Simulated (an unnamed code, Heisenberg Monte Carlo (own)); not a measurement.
# ZnCr2Se4: the spin model worked by hand

The couplings of ZnCr2Se4 come from one DFT run. What ordering temperature do they give in mean field, and can the program's values be reproduced by hand?

Calculated with the unnamed code; PBE with U = 3.5 eV on Cr d; plane-wave spin-polarised DFT, collinear, default PAW files, exchange couplings from one run's states.

## (1) The starting structure

The structure is cubic, space group Fd-3m (No. 227). Conventional cell: a = 10.440 Å, b = 10.440 Å, c = 10.440 Å, α = 90.00°, β = 90.00°, γ = 90.00°. Nearest to Zn lie 4 Se at 2.44 Å. Cr has 6 Se at 2.51 Å nearest. Nearest to Se lie 1 Zn at 2.44 Å and 3 Cr at 2.51 Å. Farther neighbours and most contacts between anions are not listed.

## (2) Given

input.yaml reads:

```yaml
crystal:
  lattice:
    - [0.0, 5.22, 5.22]
    - [5.22, 0.0, 5.22]
    - [5.22, 5.22, 0.0]
  atoms:
    - { symbol: Zn, position: [0.0, 0.0, 0.0] }
    - { symbol: Zn, position: [0.25, 0.25, 0.25] }
    - { symbol: Cr, position: [0.625, 0.625, 0.625], spin: 3.1 }
    - { symbol: Cr, position: [0.125, 0.625, 0.625], spin: 3.1 }
    - { symbol: Cr, position: [0.625, 0.625, 0.125], spin: 3.1 }
    - { symbol: Cr, position: [0.625, 0.125, 0.625], spin: 3.1 }
    - { symbol: Se, position: [0.3849, 0.3849, 0.3849] }
    - { symbol: Se, position: [0.4047, 0.8651, 0.8651] }
    - { symbol: Se, position: [0.3849, 0.3849, 0.8453] }
    - { symbol: Se, position: [0.8651, 0.4047, 0.8651] }
    - { symbol: Se, position: [0.8453, 0.3849, 0.3849] }
    - { symbol: Se, position: [0.8651, 0.8651, 0.8651] }
    - { symbol: Se, position: [0.3849, 0.8453, 0.3849] }
    - { symbol: Se, position: [0.8651, 0.8651, 0.4047] }
magnetization:
  spin_polarized: true
kpoints:
  mp_grid: { grid: [6, 6, 6] }
  band_path:
    path:
      - [0.0, 0.0, 0.0]
      - [0.5, 0.0, 0.5]
      - [0.625, 0.25, 0.625]
      - [0.375, 0.375, 0.75]
      - [0.0, 0.0, 0.0]
      - [0.5, 0.5, 0.5]
      - [0.5, 0.25, 0.75]
    npoints: 11
hamiltonian:
  xc: pbe
  hubbard:
    sites: [{ species: Cr, l: d, u_eff: 3.5, starting_ns: occupation_matrices }]
scf:
  occupations: { method: fermi_dirac, width: 0.05 }
  lower_state_search: "off"
output:
  write_bands: true
  eigenstates:
    nscf_kmesh: { grid: [6, 6, 6] }
    top_band: c208
    exchange_couplings: { magnetic: [{ species: Cr }] }
checkpoint:
  read: ground.run
```

On the command line:

```bash
dft run input.yaml --threads 4 --pin off --max-ram 15360MiB --backend cpu --events-out ev --progress --plain --runs-dir out
```

Numbers of over 12 decimals in the logs are rounded to 6 here.

The log of the run:

```text
[...]
k-point 1 ↑: bands = [... 100 lower, 7.5264, 7.5546, 7.5546, 7.5733, 8.0656, 8.0656, 8.1807, 9.2450, ... 25 higher]
  k-point 2 ↑: bands = [... 100 lower, 7.4254, 7.6817, 7.6817, 7.6925, 8.3275, 8.3275, 8.3505, 8.4121, ... 25 higher]
  k-point 15 ↓: bands = [... 100 lower, 12.4794, 12.4794, 12.6843, 12.6843, 12.9275, 12.9275, 13.0311, 13.0311, ... 25 higher]
Occupation matrices written to <dir>
[key lines of the parts left out:]
SCF converged after 13 iterations
Magnetization: 12.0001 μB (110.0000 up, 98.0000 down)
Free energy (F): -63901.853823 eV
Fermi energy:    9.966994 eV
```

Run time: 43 min. Hardware: 4 threads of Arm Neoverse V1, shared host; peak memory 6.5 GiB.

This run about the ferromagnetic state, at constrained moments, gave the couplings below. The convention is E = −Σ J_ij e_i·e_j over ordered pairs of unit vectors, so every pair counts twice and J > 0 favours parallel moments. The Cr atoms that carry the moments see the same couplings, so one of them stands for all; s is +1 for neighbours whose moment is parallel in this state and −1 for opposed ones.

```tsv
distance (Å)	neighbours z	s	J (meV)
3.69	6	+1	6.98
6.39	12	+1	0.0671
7.38	6	+1	-0.773
7.38	6	+1	-0.673
```

Shells beyond 7.38 Å are left out: from this cut on the running sum stays, over the next shells, within 2.5 % of the sum out to 10.4 Å, so closeness to the program's value is partly built in; the exercise shows the formula.

## (3) Mean-field temperature

In mean field each spin sees h = 2 J₀ m along its own direction, with J₀ = Σ z s J (the 2 comes from counting each pair twice). For classical unit spins m = coth x − 1/x with x = h/k_BT, which is x/3 for small x, so order sets in at k_BT = 2 J₀/3.

| distance (Å) | z × s × J | term (meV) | running J₀ (meV) | 2 J₀/3k_B (K) |
| --- | --- | --- | --- | --- |
| 3.69 | 6 × (+1) × (6.98) | 41.9 | 41.9 | 324 |
| 6.39 | 12 × (+1) × (0.0671) | 0.805 | 42.7 | 330 |
| 7.38 | 6 × (+1) × (-0.773) | -4.64 | 38.0 | 294 |
| 7.38 | 6 × (+1) × (-0.673) | -4.04 | 34.0 | 263 |

With k_B = 0.08617 meV/K: T = 2 × 34.01 / (3 × 0.08617) = 263 K. The program, summing all shells, gives 263 K.

## (4) Energies of other orders

The energy of a collinear order is −Σ z s J a spin, with the signs s of that order. Summed by program over every pair out to 10.4 Å, against the free energies of self-consistent runs at a smearing of 0.05 eV (meV a magnetic atom, above «ferro ++++»; q in fractions of the reciprocal vectors of the smallest cell):

| typed order | from the couplings | self-consistent | largest moment (μB) |
| --- | --- | --- | --- |
| ferri +++− | 42.4 | 40.4 | 3.04 |
| antiferro ++−− | 56.5 | 53.7 | 3.01 |

## (5) What came out

| Quantity | Value |
| --- | --- |
| J₀ from the table | 34.0 meV |
| mean-field temperature by hand | 263 K |
| mean-field temperature of the program | 263 K |

In words: The table gives J₀ = 34.0 meV and a mean-field temperature of 263 K, 0.016 % from the program's value. Summed by distance, the neighbours at 3.69 Å support the order most, with 41.9 meV. The negative terms, 2 of 4, work against the order and lower J₀ by 8.68 meV together. The couplings miss the energies of the other orders by up to 5 %; leaving out the last 1 Å of pairs moves the sums by up to 0.188 meV. Fluctuations lower the estimate: 85.7 K by Tyablikov, 113 K by Monte Carlo (own code), smoothed heat-capacity peak and 119 K by its susceptibility peak, against 263 K in mean field. The measured 21 K (Neel temperature; “Line-Graph Approach to Spiral Spin Liquids” (2022, arxiv:2210.11781)) is not set against the computed temperatures: the state computed is of another kind than the measured one, or its couplings lead away from it.

To bear in mind: This exercise is set only for crystals whose listed pairs give the program's mean-field value within 4 %, so that agreement is no test of the method. Temperatures are for classical spins of fixed length. The cell is a database entry; whether it is the phase that this substance takes at low temperature was not checked, so the results belong to this structure alone. The program's own search for lower states was off in the run that this rests on.

[Logs and program files are shortened in this print: banners, set-up blocks, solver, clock and traceback lines can be left out without a mark of their own.]

[Logs are printed without paths, hosts, clocks, repeated set-up lines and the standing remarks that a program may print on its own settings, such as how far it seeks lower states.]

[Hosts, paths, dates, database ids (printed as entryN), source tags and the programs' standing remarks are cut or masked in the printed files.]

[Where a cell is said to come from a database of computed structures, the database is the Materials Project.]
